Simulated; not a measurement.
# Pa (I4/mmm, 1 atom in the cell): heat capacity C_V against temperature, fitted and tested on a withheld row

System: Pa (I4/mmm, 1 atom in the cell), 1 Pa in the cell. Cell as run: a = 3.218, b = 3.218, c = 3.218 Å, angles 104.3, 104.3, 120.4°, 1 atoms. From the study “Pa (I4/mmm, 1 atom in the cell): phonons and vibrational spectra”.

Method: DFT PBEsol, scalar-relativistic, plane waves, norm-conserving pseudopotentials (PseudoDojo family; the program's own files past Rn). Settings shared by all rows: cutoff 1800 eV, 16×16×16 k-mesh, 4×4×4 q-mesh, Methfessel-Paxton occupations, smearing width 0.2 eV, PAW set nc. The volume was held at that of the database entry and not relaxed, so the modes belong to a cell under -6.05 GPa at this level. Spin-orbit coupling is left out, which can matter for the heavy elements here. These are harmonic frequencies at zero temperature: anharmonic shifts, linewidths and thermal expansion are left out.

Harmonic thermodynamic functions per atom, from the density of states. Interpolated from a 4×4×4 q mesh.

Computed values, one withheld:

| temperature (K) | heat capacity C_V (J/mol-atom/K) |
| --- | --- |
| 0 | 0.00 |
| 50 | 16.42 |
| 100 | 22.29 |
| 200 | ? |
| 300 | 24.62 |
| 400 | 24.76 |

Q: What heat capacity C_V should the row at temperature = 200 K hold? Fit a suitable law to the other rows.

**Law.** At high temperature the harmonic heat capacity approaches 3R as C_V = 3R (1 − Θ²/20T²), a straight line in 1/T², with Θ the second-moment Debye temperature. Only rows above 0.85 × 3R are used. In symbols, C_V = c0 + c1 (10⁴/T²), with heat capacity C_V in J/mol-atom/K.

**Fit.** Least squares on 3 rows: the means are 0.391203 for 10⁴/T² and 23.89 for the value; the sums about the means are Sxx = 0.557132 and Sxy = -1.46451. So c1 = Sxy/Sxx = -2.6287 and c0 = 23.89 − c1 × 0.391203 = 24.9183.

| temperature (K) | 10⁴/T² | computed | fit | computed − fit |
| --- | --- | --- | --- | --- |
| 100 | 1 | 22.29 | 22.290 | 0.000 |
| 300 | 0.11111 | 24.62 | 24.626 | -0.006 |
| 400 | 0.0625 | 24.76 | 24.754 | 0.006 |

The intercept, 24.92, stands against 3R = 24.94 J/(mol K). From the slope, Θ = √(−20 × 10⁴ c1 / c0) = 145 K. The 1/T⁴ term that the line leaves out flattens the slope, so this Θ is somewhat low.

**Prediction.** At temperature = 200 K, 10⁴/T² = 0.25, so the law predicts 24.261 J/mol-atom/K. The computed value is 24.24 J/mol-atom/K, 0.021 below the prediction (0.1 % of it). The row lies between fitted rows, so this is an interpolation.

Run time: 43 s on 1 × NVIDIA GB200 (shared by up to 2 runs) with 16 threads of Arm Neoverse V2, shared host (DFPT phonons, PBEsol, Pa, 1 atom, k-mesh 16×16×16, cutoff 1800 eV, q-mesh 4×4×4).

[Hosts, paths, dates, database ids (printed as entryN), source tags and the programs' standing remarks are cut or masked in the printed files.]
